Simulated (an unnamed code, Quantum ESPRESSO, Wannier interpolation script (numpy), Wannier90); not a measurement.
# Do two codes agree on the Hall response of Tc?, part 2 of 2

Aim: run one cell of Tc through two programs and see how far the Hall conductivities agree.

unnamed code, and Quantum ESPRESSO with Wannier90; PBE, plane waves, spinors with spin–orbit coupling; Wannier interpolation.

So far. Step 4 (Sums over the zone): On the meshes from coarse to fine the spin Hall component z:xy at 100 K reads -412, -239 and -106 (hbar/e) S/cm. The last step changes it by about 126 %, so the sum is not converged. Step 5 (Self-consistent run, Quantum ESPRESSO): The run, held to time reversal, converged; its Fermi energy lies at 22.71 eV on this program's zero.

## 9. Berry-phase sums

Level of this step: Wannier interpolation of PBE plane-wave DFT on spinors with spin-orbit coupling, PseudoDojo norm-conserving fully relativistic potentials; rigid bands, intrinsic parts (Wannier interpolation script (numpy)).

The same sums are made on Wannier90's model.

A script takes Wannier90's subspace and gauge as they are, with no iterations of its own, and reads the exact spin matrices. Pairs of states closer than 0.02 eV are damped in the spin and orbital sums (the key broadening serves the optics alone). Meshes are rounded to multiples of the Wannier mesh, and the results are averaged over the point group, which imposes its zeros and equalities. The key l_leaves_out drops the listed p shells from the orbital operator. 

The input, berry.in:

```
seed = w
model = wannier90
reduce_mesh = true
fermi_energy = 22.71373
temperature = 100
threads = 2
electrons = 14
meshes = 24 24 12  54 54 27  78 78 39
outer_window = 15.12 66.72
frozen_window = 15.12 25.71
l_leaves_out = 2 5  # p shells of the metals
broadening = 0.2
```

The run is started by

```bash
$ python berry.py berry.in
```

The log of the run:

```text
Wannier interpolation of Berry-phase quantities

 bands 74, functions 36, k-points 108 (6 6 3), neighbours 8
 states in the outer window: 68 to 72; frozen: 16 to 24
 subspace: Omega_I = 30.7781 A^2 [...]; least singular value of the projections 6.67e-02; [...]; share on the trial orbitals 0.9825
 total spread 39.0812 A^2
   n      centre (A)                     spread (A^2)
   1    0.6961    1.9591    1.3859     1.2428
   2    0.6959    1.9590    1.3862     1.2427
   3   -0.3645    1.9170    0.6525     1.1857
   4   -0.3649    1.9169    0.6526     1.1856
   5   -0.6218    1.9108    1.4611     1.2176
   6   -0.6216    1.9107    1.4612     1.2176
[...]
sums are averaged over 48 operations of the point group (24 with time reversal)
 Fermi level of the model for 14 electrons at 100 K: 22.6246 eV (-89 meV from the typed one)
 model ready after 9 s

 anomalous Hall conductivity at the Fermi level (S/cm)
   mesh            T = 0: yz          zx          xy    |  T: yz          zx          xy       seconds   points summed
   24   24   12          0.0         0.0         0.0  |         0.0         0.0         0.0      10.2      6912
   54   54   27          0.0         0.0         0.0  |         0.0         0.0         0.0       9.6      6480
   78   78   39          0.0         0.0         0.0  |         0.0         0.0         0.0      23.4     15876
 mesh 24 24 12: spin Hall z:xy x:yz y:zx    -358.0     -48.0    -105.1; orbital    4061.2    5148.9    4283.4; Nernst   0.000   0.000   0.000
 mesh 54 54 27: spin Hall z:xy x:yz y:zx    -224.0     -34.7     -87.4; orbital    3979.5    5133.9    4271.8; Nernst   0.000   0.000   0.000
 mesh 78 78 39: spin Hall z:xy x:yz y:zx     -94.2      -0.1     -84.5; orbital    3959.0    5130.8    4317.2; Nernst   0.000   0.000   0.000
 largest part removed by the averaging on the shifted mesh 24 24 12 (noise of model and mesh): ahc 4, shc 74, ohc 174

 at the Fermi level, T = 100 K: states below 14.006, density of states 1.890 /eV a cell
[...]
plasma energies xx yy zz (eV):    7.672    7.672    9.162
[...]
spin Hall conductivity ((hbar/e) S/cm); rows current, columns field
   x         0.0        0.0        0.0
             0.0        0.0       -0.1
             0.0       84.5        0.0
   y         0.0        0.0        0.1
             0.0        0.0        0.0
           -84.5        0.0        0.0
   z         0.0      -94.2        0.0
            94.2        0.0        0.0
             0.0        0.0        0.0
 orbital (atom-centred) Hall conductivity ((hbar/e) S/cm); rows current, columns field
   x         0.0        0.0        0.0
             0.0        0.0     5130.8
             0.0    -4317.2        0.0
   y         0.0        0.0    -5130.8
             0.0        0.0        0.0
          4317.2        0.0        0.0
   z         0.0     3959.0        0.0
         -3959.0        0.0        0.0
             0.0        0.0        0.0
[...]
done after 52 s
```

Wall time 53 s (2 threads of Arm Neoverse V1, shared host); peak memory 0.49 GiB; 1.7 min of CPU time.

Counting electrons on the dense mesh moves the Fermi energy by -89 meV from the typed one; the mesh and smearing of the self-consistent run and the miss of the model all enter. All sums of the script use the moved value.

The model follows the run's bands within 1.5 eV of the Fermi energy to 6.7 meV r.m.s. and 29 meV at worst, inside the 50 and 400 meV that were set as limits.

On the meshes from coarse to fine the spin Hall component z:xy at 100 K reads -358, -224 and -94 (hbar/e) S/cm. The last step changes it by about 138 %, so the sum is not converged.

## 10. Side by side

Potentials: PAW in the unnamed code, norm-conserving in Quantum ESPRESSO. Cutoffs 500 and 966 eV, self-consistent meshes 9×9×5 and 9×9×5, smearing 0.05 and 0.05 eV.

```csv
quantity,unnamed code,Quantum ESPRESSO
spin Hall conductivity ((hbar/e) S/cm),-106,-94
"miss along the path near the Fermi energy, r.m.s. (eV)",0.01280,0.0067
```

The runs together, line y:zx. Table of spin Hall conductivity, y:zx by shift of the Fermi energy, zero at the neutral filling; values in (hbar/e) S/cm:

| shift of the Fermi energy (eV) | unnamed code | Quantum ESPRESSO |
| --- | --- | --- |
| -1.50 | -971 | -1014 |
| -1.40 | -1177 | -1162 |
| -1.30 | -1120 | -1104 |
| -1.20 | -913 | -881 |
| -1.10 | -747 | -720 |
| -1.00 | -439 | -358 |
| -0.90 | -338 | -286 |
| -0.80 | -571 | -510 |
| -0.65 | -376 | -334 |
| -0.55 | -122 | -114 |
| -0.45 | -313 | -311 |
| -0.35 | -381 | -341 |
| -0.25 | -402 | -368 |
| -0.15 | -291 | -262 |
| -0.05 | 12.7 | 19.8 |
| 0.00 | -86.4 | -84.5 |
| 0.05 | -107 | -107 |
| 0.15 | -11 | -34 |
| 0.25 | 100 | 36.9 |
| 0.35 | 191 | 186 |
| 0.45 | 224 | 227 |
| 0.55 | 259 | 282 |
| 0.65 | 198 | 232 |
| 0.80 | 76.1 | 77.5 |
| 0.90 | 63.2 | 39.9 |
| 1.00 | -14.3 | -21.8 |
| 1.10 | 19.9 | 17.5 |
| 1.20 | 48.5 | 53.6 |
| 1.30 | 49.3 | 48.6 |
| 1.40 | 51.2 | 33.2 |
| 1.50 | 42.1 | 18.4 |

## 11. Results

| Quantity | Value |
| --- | --- |
| spin Hall conductivity, the unnamed code | -106 (hbar/e) S/cm |
| spin Hall conductivity, Quantum ESPRESSO | -94 (hbar/e) S/cm |

The spin Hall conductivities, -106 and -94, differ by 11 % of the larger, which lies inside the last mesh step of the sums (133), so no difference between the programs is shown. In doubt for the unnamed code: the spin Hall value (not converged in the mesh; on the coarsest mesh the averaging over the point group removed a part that isn't small against it). In doubt for Quantum ESPRESSO: the spin Hall value (not converged in the mesh; on the coarsest mesh the averaging over the point group removed a part that isn't small against it). Over the scan the two curves (y:zx) lie furthest apart at a shift of 0.60 eV (268 against 155), which is 9.6 % of the larger curve's peak; it is a single point of the scan and may be an artefact of the mesh. Both models are summed by one script on like meshes, so this tests the states and the Wannier functions, not the sum. The spin operators differ too: projected for the unnamed code, exact for Quantum ESPRESSO. postw90, at 0 K, on coarse meshes and at the typed Fermi energy (+89 meV from the one used above), gives a spin Hall component z:xy of -105 on 18×18×9; sums at 0 K on such meshes scatter, so these are rough checks. The orbital Hall values in the logs, 5552 and 3959, rest on different operators (the key l_leaves_out is set in one alone) and can't be compared. Only the intrinsic part is computed; wherever there are carriers, scattering adds side-jump and skew parts of either sign.

[Logs and program files are shortened in this print: banners, set-up blocks, solver, clock and traceback lines can be left out without a mark of their own.]

[Logs are printed without paths, hosts, clocks, repeated set-up lines and the standing remarks that a program may print on its own settings, such as how far it seeks lower states.]

[Hosts, paths, dates, database ids (printed as entryN), source tags and the programs' standing remarks are cut or masked in the printed files.]

[Where a cell is said to come from a database of computed structures, the database is the Materials Project.]

[Lattice constants of own cells that a recipe calls measured were typed without a cited source.]

[This study's Quantum ESPRESSO runs used version 7.5.]
